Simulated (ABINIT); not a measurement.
# Quasiparticle gap of PbS (R3m) in ABINIT, part 2 of 3

Aim: the G0W0 gap of PbS (R3m) on LDA, step by step.

ABINIT 10.8.3; LDA and many-body steps on it, plane waves. Known limits of the many-body steps: not at the basis limit; model gap, bands may invert with spin-orbit coupling; mesh may overstate the screening; no spin-orbit coupling; coarse k mesh.

So far. Step 2 (Ground state): The gap is direct, at (0.500, 0.000, 0.000).

## 3. Bands along the symmetry lines

Level of this step: DFT, LDA, plane waves, norm-conserving pseudopotentials (ABINIT).

The cheap functional maps the bands first; the places of the edges decide which points the dearer methods must see.

Contents of run.abi:

```
acell 3*1.0 Angstrom
rprim 
  2.112661705785 1.219745804520 3.451916251808
  -2.112661705785 1.219745804520 3.451916251808
  0.000000000000 -2.439491609106 3.451916251784
ntypat 2
znucl 82 16
natom 2
typat 1 2
xred 
  0.980565780000 0.980565780000 0.980565780000
  0.475035550000 0.475035550000 0.475035550000
pp_dirpath "pseudos"
pseudos "Pb.upf, S.upf"
ecut 32
iscf -2
irdden 1
kptopt 0
nkpt 59
kpt 
  0.00000000 0.00000000 0.00000000
  0.06250000 0.06250000 0.06250000
  0.12500000 0.12500000 0.12500000
  0.18750000 0.18750000 0.18750000
  0.25000000 0.25000000 0.25000000
  0.31250000 0.31250000 0.31250000
  0.37500000 0.37500000 0.37500000
  0.43750000 0.43750000 0.43750000
  0.50000000 0.50000000 0.50000000
  0.53126179 0.46873821 0.50000000
  0.56252358 0.43747642 0.50000000
  0.59378537 0.40621463 0.50000000
  0.62504716 0.37495284 0.50000000
  0.65630895 0.34369105 0.50000000
  0.68757074 0.31242926 0.50000000
  0.71883253 0.28116747 0.50000000
  0.75009432 0.24990568 0.50000000
  0.50000000 -0.24990568 0.24990568
  0.50000000 -0.21866747 0.21866747
  0.50000000 -0.18742926 0.18742926
  0.50000000 -0.15619105 0.15619105
  0.50000000 -0.12495284 0.12495284
  0.50000000 -0.09371463 0.09371463
  0.50000000 -0.06247642 0.06247642
  0.50000000 -0.03123821 0.03123821
  0.50000000 0.00000000 0.00000000
  0.43750000 0.00000000 0.00000000
  0.37500000 0.00000000 0.00000000
  0.31250000 0.00000000 0.00000000
  0.25000000 0.00000000 0.00000000
  0.18750000 0.00000000 0.00000000
  0.12500000 0.00000000 0.00000000
  0.06250000 0.00000000 0.00000000
  0.00000000 0.00000000 0.00000000
  0.04686911 -0.04686911 0.00000000
  0.09373821 -0.09373821 0.00000000
  0.14060732 -0.14060732 0.00000000
  0.18747642 -0.18747642 0.00000000
  0.23434552 -0.23434552 0.00000000
  0.28121463 -0.28121463 0.00000000
  0.32808373 -0.32808373 0.00000000
  0.37495284 -0.37495284 -0.00000000
  0.62504716 0.00000000 0.37495284
  0.60941627 0.00000000 0.39058373
  0.59378537 0.00000000 0.40621463
  0.57815448 0.00000000 0.42184552
  0.56252358 0.00000000 0.43747642
  0.54689268 0.00000000 0.45310732
  0.53126179 0.00000000 0.46873821
  0.51563090 0.00000000 0.48436910
  0.50000000 0.00000000 0.50000000
  0.43750000 0.00000000 0.43750000
  0.37500000 0.00000000 0.37500000
  0.31250000 0.00000000 0.31250000
  0.25000000 0.00000000 0.25000000
  0.18750000 0.00000000 0.18750000
  0.12500000 0.00000000 0.12500000
  0.06250000 0.00000000 0.06250000
  0.00000000 0.00000000 0.00000000
istwfk *1
nband 21
nbdbuf 2
tolwfr 1e-08
nstep 40
prtwf 0
prtvol 0
indata_prefix "in"
outdata_prefix "out"
tmpdata_prefix "tmp"
```

The run is started by

```console
$ OMP_NUM_THREADS=1 mpirun -n 8 abinit run.abi > log
```

Numbers of over 12 decimals in the logs are rounded to 6 here.

Log:

```text
.Version 10.8.3 of ABINIT. v10.8.2 released Aug 2026.

 Symmetries : space group R3 m (#160); Bravais hR (rhombohedral)
[... echo of the input left out ...]
== DATASET  1 ==================================================================
-   mpi_nproc: 8, omp_nthreads: 1 (-1 if OMP is not activated)

--- !DatasetInfo
iteration_state: {dtset: 1, }
dimensions: {natom: 2, nkpt: 59, mband: 21, nsppol: 1, nspinor: 1, nspden: 1, mpw: 3138, }
cutoff_energies: {ecut:  32.0, pawecutdg:  -1.0, }
electrons: {nelect:   2.80000000E+01, charge:   0.00000000E+00, occopt:   1.00000000E+00, tsmear:   1.00000000E-02, }

 Real(R)+Recip(G) space primitive vectors, cartesian coordinates (Bohr,Bohr^-1):
 R(1)=  3.9923520  2.3049855  6.5231763  G(1)=  0.1252395  0.0723070  0.0510999
 R(2)= -3.9923520  2.3049855  6.5231763  G(2)= -0.1252395  0.0723070  0.0510999
 R(3)=  0.0000000 -4.6099710  6.5231763  G(3)=  0.0000000 -0.1446141  0.0510999
 Unit cell volume ucvol=  3.6016988E+02 bohr^3
 Angles (23,13,12)=  5.99750259E+01  5.99750259E+01  5.99750259E+01 degrees

 getcut: wavevector=  0.0000  0.0000  0.0000  ngfft=  45  45  45
         ecut(hartree)=     32.000   => boxcut(ratio)=   2.16317

--- Pseudopotential description ------------------------------------------------
- Pb Generated using ONCVPSP code by D. R. Hamann
- 82.00000  22.00000  180309                  znucl, zion, pspdat
12 -1012 2 -1 1638                            pspcod,pspxc,lmax,lloc,mmax
     nproj     2     2     2
  pspatm : epsatm=   27.30978712
         --- l  ekb(1:nproj) -->
             0   16.851372    2.162897
             1    7.374276    1.238028
             2    3.349308    0.414357
 pspatm: atomic psp has been read  and splines computed

- S Generated using ONCVPSP code by D. R. Hamann
- 16.00000   6.00000  180309                  znucl, zion, pspdat
12 -1012 2 -1 1132                            pspcod,pspxc,lmax,lloc,mmax
     nproj     2     2     2
  pspatm : epsatm=    8.64647033
         --- l  ekb(1:nproj) -->
[...]
pspatm: atomic psp has been read  and splines computed

--------------------------------------------------------------------------------

================================================================================
 prteigrs : about to open file out_EIG
 Non-SCF case, kpt    1 (  0.00000  0.00000  0.00000), residuals and eigenvalues=
  6.14E-09  5.86E-09  5.00E-09  8.23E-09  4.10E-09  1.32E-09  3.16E-09  4.66E-09
  7.54E-09  2.03E-09  2.22E-09  3.24E-09  5.43E-09  2.57E-09  4.85E-09  3.63E-09
  4.22E-09  6.61E-09  9.36E-09  6.15E-09  2.69E-05
 -4.8972E+00 -2.7494E+00 -2.7494E+00 -2.7494E+00 -3.7509E-01 -3.7509E-01
 -3.7509E-01 -3.7478E-01 -3.7478E-01 -2.5324E-01  1.1717E-02  1.6330E-01
  1.6330E-01  1.6343E-01  4.2096E-01  4.2185E-01  4.2185E-01  4.8477E-01
[...]
Non-SCF case, kpt    2 (  0.06250  0.06250  0.06250), residuals and eigenvalues=
[...]
Non-SCF case, kpt    3 (  0.12500  0.12500  0.12500), residuals and eigenvalues=
[...]
9.31E-09  4.03E-09  2.67E-09  6.00E-09  8.32E-05
[...]
Non-SCF case, kpt   58 (  0.06250  0.00000  0.06250), residuals and eigenvalues=
[...]
Non-SCF case, kpt   59 (  0.00000  0.00000  0.00000), residuals and eigenvalues=
[...]
-3.7509E-01 -3.7478E-01 -3.7478E-01 -2.5324E-01  1.1717E-02  1.6330E-01
  1.6330E-01  1.6343E-01  4.2096E-01  4.2185E-01  4.2185E-01  4.8477E-01
[...]
--- !ResultsGS
iteration_state: {dtset: 1, }
comment   : Summary of ground state results
lattice_vectors:
- [  3.9923520,   2.3049855,   6.5231763, ]
- [ -3.9923520,   2.3049855,   6.5231763, ]
- [  0.0000000,  -4.6099710,   6.5231763, ]
lattice_lengths: [   7.98772,    7.98772,    7.98772, ]
lattice_angles: [ 59.975,  59.975,  59.975, ] # degrees, (23, 13, 12)
lattice_volume:   3.6016988E+02
convergence: {deltae:  0.000E+00, res2:  0.000E+00, residm:  9.999E-09, diffor:  0.000E+00, }
etotal    :  -2.20806422E+02
entropy   :   0.00000000E+00
fermie    :   2.36618402E-01
cartesian_stress_tensor: null
pressure_GPa: null
xred      :
- [  9.8057E-01,   9.8057E-01,   9.8057E-01, Pb]
- [  4.7504E-01,   4.7504E-01,   4.7504E-01,  S]
cartesian_forces: null
force_length_stats: {min: null, max: null, mean: null, }

 Integrated electronic density in atomic spheres:
 ------------------------------------------------
 Atom  Sphere_radius  Integrated_density
[...]
================================================================================

 ----iterations are completed or convergence reached----

 Mean square residual over all n,k,spin=   50.392E-10; max=  99.989E-10
 reduced coordinates (array xred) for    2 atoms
       0.980565780000      0.980565780000      0.980565780000
       0.475035550000      0.475035550000      0.475035550000

 cartesian coordinates (angstrom) at end:
    1     -0.000000    -6.472e-11    10.154493
    2      0.000000    -3.135e-11     4.919349
 length scales=  1.889726125908  1.889726125908  1.889726125908 bohr
              =  1.000000000000  1.000000000000  1.000000000000 angstroms
 prteigrs : about to open file out_EIG
 Eigenvalues (hartree) for nkpt=  59  k points:
 kpt#   1, nband= 21, wtk=  1.00000, kpt=  0.0000  0.0000  0.0000 (reduced coord)
[...]
kpt#   2, nband= 21, wtk=  1.00000, kpt=  0.0625  0.0625  0.0625 (reduced coord)
[...]
kpt#   3, nband= 21, wtk=  1.00000, kpt=  0.1250  0.1250  0.1250 (reduced coord)
[...]
kpt#  58, nband= 21, wtk=  1.00000, kpt=  0.0625  0.0000  0.0625 (reduced coord)
[...]
0.41754    0.47240    0.49653    0.49674    0.57042
 kpt#  59, nband= 21, wtk=  1.00000, kpt=  0.0000  0.0000  0.0000 (reduced coord)
  -4.89718   -2.74943   -2.74943   -2.74943   -0.37509   -0.37509   -0.37509   -0.37478
  -0.37478   -0.25324    0.01172    0.16330    0.16330    0.16343    0.42096    0.42185
   0.42185    0.48477    0.48477    0.48539    0.55084

== END DATASET(S) ==============================================================
================================================================================

 -outvars: echo values of variables after computation  --------
            nband          21
             nkpt          59
          spgroup         160
 [... the other variables as echoed above ...]

 Calculation completed.
```

Elapsed: 26 s, on 8 MPI ranks of Arm Neoverse N1, shared host; peak memory 0.55 GiB; 3.4 min of CPU time.

Numbers from this step:

- gap: 0.3282 eV
- k of the valence top: 0.5, 0, 0
- k of the conduction bottom: 0.5, 0, 0
- least direct gap: 0.3282 eV

The gap is 0.328 eV, as in the run before at this level.

Electronic bands along the path, in eV, zero at the top of the highest filled band:

```tsv
point	band 11	band 12	band 13	band 14	band 15	band 16	band 17	band 18
Γ	-6.12	-2.00	-2.00	-1.99	5.02	5.04	5.04	6.75
halfway	-7.44	-1.84	-1.84	-1.11	2.28	3.16	3.16	6.79
T	-8.77	-1.61	-1.61	-0.04	0.37	1.94	1.94	8.50
halfway	-8.42	-3.28	-2.86	-0.90	1.51	3.35	3.95	7.92
H2	-7.94	-4.24	-4.23	-0.91	2.12	4.60	4.60	8.05
jump to H0	-7.94	-4.24	-4.23	-0.91	2.12	4.60	4.60	8.05
halfway	-8.43	-3.28	-2.85	-0.90	1.51	3.34	3.96	7.92
L	-8.78	-1.61	-1.61	0.00	0.33	1.94	1.94	8.51
halfway	-7.44	-1.84	-1.84	-1.11	2.28	3.16	3.16	6.79
Γ	-6.12	-2.00	-2.00	-1.99	5.02	5.04	5.04	6.75
halfway	-7.68	-2.92	-1.54	-0.53	1.41	2.46	4.09	7.50
S0	-7.97	-4.58	-2.76	-2.38	3.27	4.05	4.95	6.16
jump to S2	-7.97	-4.58	-2.76	-2.38	3.27	4.05	4.95	6.16
halfway	-7.49	-4.89	-3.13	-3.00	3.87	5.05	5.30	5.46
F	-7.25	-4.99	-3.26	-3.25	3.87	5.43	5.52	5.54
halfway	-7.23	-2.66	-2.65	-1.62	2.37	4.62	4.80	4.94
Γ	-6.12	-2.00	-2.00	-1.99	5.02	5.04	5.04	6.75
```

The electronic bands as a text plot (rows in eV, shown from -8.0 to 6.3 only; labels by their first letter):

```
    6.0 |                                          +          +
    5.4 |                                           ++++++   +
    4.8 |++             ++             ++++      ++++   + +++++++
    4.2 |  +         +++ ++++         +  ++++++++  +     ++    +
    3.6 |  ++       +++    + +       ++    +        +++++
    3.0 |   ++     ++       +++     ++     ++    +++      +   +
    2.4 |    +++  ++          ++  +++       +++++++        ++
    1.9 |     + +++   ++++++   +++ +            +            +
    1.3 |      +    ++      ++    +          +++
    0.7 |       ++++          ++ +
    0.1 |       ***            *+*
   -0.5 |     **   **        **   **         ***
   -1.1 |   **       ********       **      *   *            **
   -1.7 |***********          *********************        **  **
   -2.3 |          **        **          ****    ***         ***
   -2.9 |           **      **               **    ***  *****
   -3.5 |            **   ***                  *      **
   -4.1 |              ****                     ***      *
   -4.7 |                                          ******
   -5.3 |
   -5.9 |*                              *                       *
   -6.5 | **                          ** ***                  **
   -7.1 |   *                        *      *        **** ****
   -7.7 |    **         **         **        **    **    *
         Γ       T     H|H     L        Γ         S|S F         Γ
```

## 4. Empty states on the mesh, 4×4×4 mesh, 58 bands

The sums over transitions need many empty states on a uniform mesh; this step solves for them.

Contents of run.abi:

```
acell 3*1.0 Angstrom
rprim 
  2.112661705785 1.219745804520 3.451916251808
  -2.112661705785 1.219745804520 3.451916251808
  0.000000000000 -2.439491609106 3.451916251784
ntypat 2
znucl 82 16
natom 2
typat 1 2
xred 
  0.980565780000 0.980565780000 0.980565780000
  0.475035550000 0.475035550000 0.475035550000
pp_dirpath "pseudos"
pseudos "Pb.upf, S.upf"
ecut 32
ngkpt 4 4 4
nshiftk 1
shiftk 0 0 0
kptopt 1
chksymbreak 0
iscf -2
irdden 1
istwfk *1
nband 58
nbdbuf 4
tolwfr 1e-09
nstep 60
prtvol 0
indata_prefix "in"
outdata_prefix "out"
tmpdata_prefix "tmp"
```

Log:

```text
.Version 10.8.3 of ABINIT. v10.8.2 released Aug 2026.

 Symmetries : space group R3 m (#160); Bravais hR (rhombohedral)
[... echo of the input left out ...]
== DATASET  1 ==================================================================
-   mpi_nproc: 8, omp_nthreads: 1 (-1 if OMP is not activated)
-    --> not optimal distribution: autoparal keyword recommended in input file <--

--- !DatasetInfo
iteration_state: {dtset: 1, }
dimensions: {natom: 2, nkpt: 13, mband: 58, nsppol: 1, nspinor: 1, nspden: 1, mpw: 3138, }
cutoff_energies: {ecut:  32.0, pawecutdg:  -1.0, }
electrons: {nelect:   2.80000000E+01, charge:   0.00000000E+00, occopt:   1.00000000E+00, tsmear:   1.00000000E-02, }

 Real(R)+Recip(G) space primitive vectors, cartesian coordinates (Bohr,Bohr^-1):
 R(1)=  3.9923520  2.3049855  6.5231763  G(1)=  0.1252395  0.0723070  0.0510999
 R(2)= -3.9923520  2.3049855  6.5231763  G(2)= -0.1252395  0.0723070  0.0510999
 R(3)=  0.0000000 -4.6099710  6.5231763  G(3)=  0.0000000 -0.1446141  0.0510999
 Unit cell volume ucvol=  3.6016988E+02 bohr^3
 Angles (23,13,12)=  5.99750259E+01  5.99750259E+01  5.99750259E+01 degrees

 getcut: wavevector=  0.0000  0.0000  0.0000  ngfft=  45  45  45
         ecut(hartree)=     32.000   => boxcut(ratio)=   2.16317

--- Pseudopotential description ------------------------------------------------
- Pb Generated using ONCVPSP code by D. R. Hamann
- 82.00000  22.00000  180309                  znucl, zion, pspdat
12 -1012 2 -1 1638                            pspcod,pspxc,lmax,lloc,mmax
     nproj     2     2     2
  pspatm : epsatm=   27.30978712
         --- l  ekb(1:nproj) -->
             0   16.851372    2.162897
             1    7.374276    1.238028
             2    3.349308    0.414357
 pspatm: atomic psp has been read  and splines computed

- S Generated using ONCVPSP code by D. R. Hamann
- 16.00000   6.00000  180309                  znucl, zion, pspdat
12 -1012 2 -1 1132                            pspcod,pspxc,lmax,lloc,mmax
     nproj     2     2     2
  pspatm : epsatm=    8.64647033
         --- l  ekb(1:nproj) -->
[...]
pspatm: atomic psp has been read  and splines computed

--------------------------------------------------------------------------------

================================================================================
 prteigrs : about to open file out_EIG
 Non-SCF case, kpt    1 (  0.00000  0.00000  0.00000), residuals and eigenvalues=
  5.23E-10  3.46E-10  2.30E-10  3.10E-10  3.77E-10  4.01E-10  4.65E-10  3.18E-10
  7.25E-10  5.70E-10  2.01E-10  2.40E-10  6.32E-10  3.85E-10  1.45E-10  1.89E-10
  4.41E-10  9.94E-11  8.40E-10  1.26E-10  4.00E-10  5.54E-10  6.48E-11  1.60E-10
[...]
6.46E-05  1.91E-04
 -4.8972E+00 -2.7494E+00 -2.7494E+00 -2.7494E+00 -3.7509E-01 -3.7509E-01
 -3.7509E-01 -3.7478E-01 -3.7478E-01 -2.5324E-01  1.1717E-02  1.6330E-01
  1.6330E-01  1.6343E-01  4.2096E-01  4.2185E-01  4.2185E-01  4.8477E-01
[...]
1.4689E+00  1.4689E+00  1.4737E+00  1.4929E+00  1.5006E+00  1.5006E+00
  1.5181E+00  1.5181E+00  1.5191E+00  1.6154E+00  1.6154E+00  1.6161E+00
  1.7092E+00  1.7418E+00  1.7419E+00  1.7425E+00
 prteigrs : prtvol=0 or 1, do not print more k-points.

--- !ResultsGS
iteration_state: {dtset: 1, }
comment   : Summary of ground state results
lattice_vectors:
- [  3.9923520,   2.3049855,   6.5231763, ]
- [ -3.9923520,   2.3049855,   6.5231763, ]
- [  0.0000000,  -4.6099710,   6.5231763, ]
lattice_lengths: [   7.98772,    7.98772,    7.98772, ]
lattice_angles: [ 59.975,  59.975,  59.975, ] # degrees, (23, 13, 12)
lattice_volume:   3.6016988E+02
convergence: {deltae:  0.000E+00, res2:  0.000E+00, residm:  9.990E-10, diffor:  0.000E+00, }
etotal    :  -2.20806422E+02
entropy   :   0.00000000E+00
fermie    :   2.36618402E-01
cartesian_stress_tensor: null
pressure_GPa: null
xred      :
- [  9.8057E-01,   9.8057E-01,   9.8057E-01, Pb]
- [  4.7504E-01,   4.7504E-01,   4.7504E-01,  S]
cartesian_forces: null
force_length_stats: {min: null, max: null, mean: null, }

 Integrated electronic density in atomic spheres:
 ------------------------------------------------
 Atom  Sphere_radius  Integrated_density
[...]
================================================================================

 ----iterations are completed or convergence reached----

 Mean square residual over all n,k,spin=   46.748E-11; max=  99.899E-11
 reduced coordinates (array xred) for    2 atoms
       0.980565780000      0.980565780000      0.980565780000
       0.475035550000      0.475035550000      0.475035550000

 cartesian coordinates (angstrom) at end:
    1     -0.000000    -6.472e-11    10.154493
    2      0.000000    -3.135e-11     4.919349
 length scales=  1.889726125908  1.889726125908  1.889726125908 bohr
              =  1.000000000000  1.000000000000  1.000000000000 angstroms
 prteigrs : about to open file out_EIG
 Eigenvalues (hartree) for nkpt=  13  k points:
 kpt#   1, nband= 58, wtk=  0.01563, kpt=  0.0000  0.0000  0.0000 (reduced coord)
[...]
1.40651    1.40651    1.46893    1.46893    1.47366    1.49292    1.50063    1.50063
   1.51806    1.51806    1.51906    1.61536    1.61536    1.61612    1.70925    1.74184
   1.74191    1.74249
 prteigrs : prtvol=0 or 1, do not print more k-points.

== END DATASET(S) ==============================================================
================================================================================

 -outvars: echo values of variables after computation  --------
            nband          58
             nkpt          13
          spgroup         160
 [... the other variables as echoed above ...]

 Calculation completed.
```

Run time: 19 s. Hardware: 8 MPI ranks; peak memory 0.53 GiB.

This step gave:

* gap: 0.3282 eV
* k of the valence top: 0.5, 0, 0
* k of the conduction bottom: 0.5, 0, 0
* least direct gap: 0.3282 eV
* k points computed: 13
* lowest point of the top converged band, above the valence top: 37.54 eV

On this mesh the gap is 0.328 eV.

(Continued in part 3 of 3.)

[Paths, hosts, dates, memory and timing lines, banners, echoed tables and standing remarks are left out of the program output.]

[Logs are printed without paths, hosts, clocks, repeated set-up lines and the standing remarks that a program may print on its own settings, such as how far it seeks lower states.]

[Runs of the session that timed out or met a known fault of the program may be left out.]

[Hosts, paths, dates, database ids (printed as entryN), source tags and the programs' standing remarks are cut or masked in the printed files.]

[G0W0 gaps are taken among the corrected bands and points alone; a level outside them can change the order at an edge.]

[Where the unnamed code stands beside ABINIT at settings called matched, ABINIT's density can come from a denser mesh and the files from another edition; pairs whose starting gaps differed by over 0.03 eV were left out, so agreement reads better than it is.]
